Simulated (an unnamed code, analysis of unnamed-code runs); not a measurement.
Computed results, one entry a study.

```
CsCaBr3 (Pm-3m), nudged elastic band: V_Br hop (4.0 Å) (q = +1)
1.0
    11.27549    0.00000    0.00000
     0.00000   11.27549    0.00000
     0.00000    0.00000   11.27549
Cs Ca Br
8 8 23
Direct
  0.99617 0.99365 0.98103
  0.99482 0.99350 0.51619
  0.99541 0.51001 0.97721
  0.99397 0.51092 0.52084
  0.49385 0.98612 0.98383
  0.49700 0.98259 0.51709
  0.49716 0.51041 0.99036
  0.49382 0.51366 0.50622
  0.26229 0.24252 0.24948
  0.24378 0.25062 0.74712
  0.24235 0.75008 0.24903
  0.24538 0.75046 0.74910
  0.72784 0.24229 0.24995
  0.74574 0.25076 0.74789
  0.74802 0.75004 0.24909
  0.74470 0.75059 0.74935
  0.18514 0.00204 0.25036
  0.28443 0.49317 0.24540
  0.23027 0.24866 0.00277
  0.25368 0.00067 0.74503
  0.99469 0.24384 0.75581
  0.21244 0.25677 0.49272
  0.99515 0.69388 0.24950
  0.24483 0.75366 0.99900
  0.24047 0.50055 0.75205
  0.99502 0.75559 0.74887
  0.24688 0.74722 0.49910
  0.80524 0.00230 0.24615
  0.49496 0.17072 0.25482
  0.75932 0.25681 0.00358
  0.73626 0.00074 0.75263
  0.49475 0.25804 0.73843
  0.77484 0.24955 0.49387
  0.70731 0.49330 0.25281
  0.49515 0.78762 0.24921
  0.74502 0.74661 0.99917
  0.74900 0.50072 0.74590
  0.49503 0.74269 0.75033
  0.74437 0.75443 0.49930
# method: plane-wave PAW DFT, PBEsol; relaxation of all atoms of a defect supercell at fixed charge in a uniform background (and 2 further levels or steps)
# program: unnamed code
# settings of one run: cutoff 420 eV, 1×1×1 k-mesh, hop length ideal 3.98649 Å
# cost: 4 runs, 14 min in all on 8 threads of Arm Neoverse N1, shared host (the runs of this entry)
# notes: The cell carries charge +1 in a uniform background. One k-point samples the zone, so gaps and level spacings can miss the band edges. Limits: one k-point off the zone centre stands for the whole zone; spin–orbit coupling, which can matter with heavy atoms, is left out.
# barrier forward: 0.34 eV
# barrier backward: 0.34 eV
# end less start: 0.00 eV
# hop length: 3.85 Å
# band iterations, as the log counts them: 21
```

[Logs are printed without paths, hosts, clocks, repeated set-up lines and the standing remarks that a program may print on its own settings, such as how far it seeks lower states.]

[Hosts, paths, dates, database ids (printed as entryN), source tags and the programs' standing remarks are cut or masked in the printed files.]
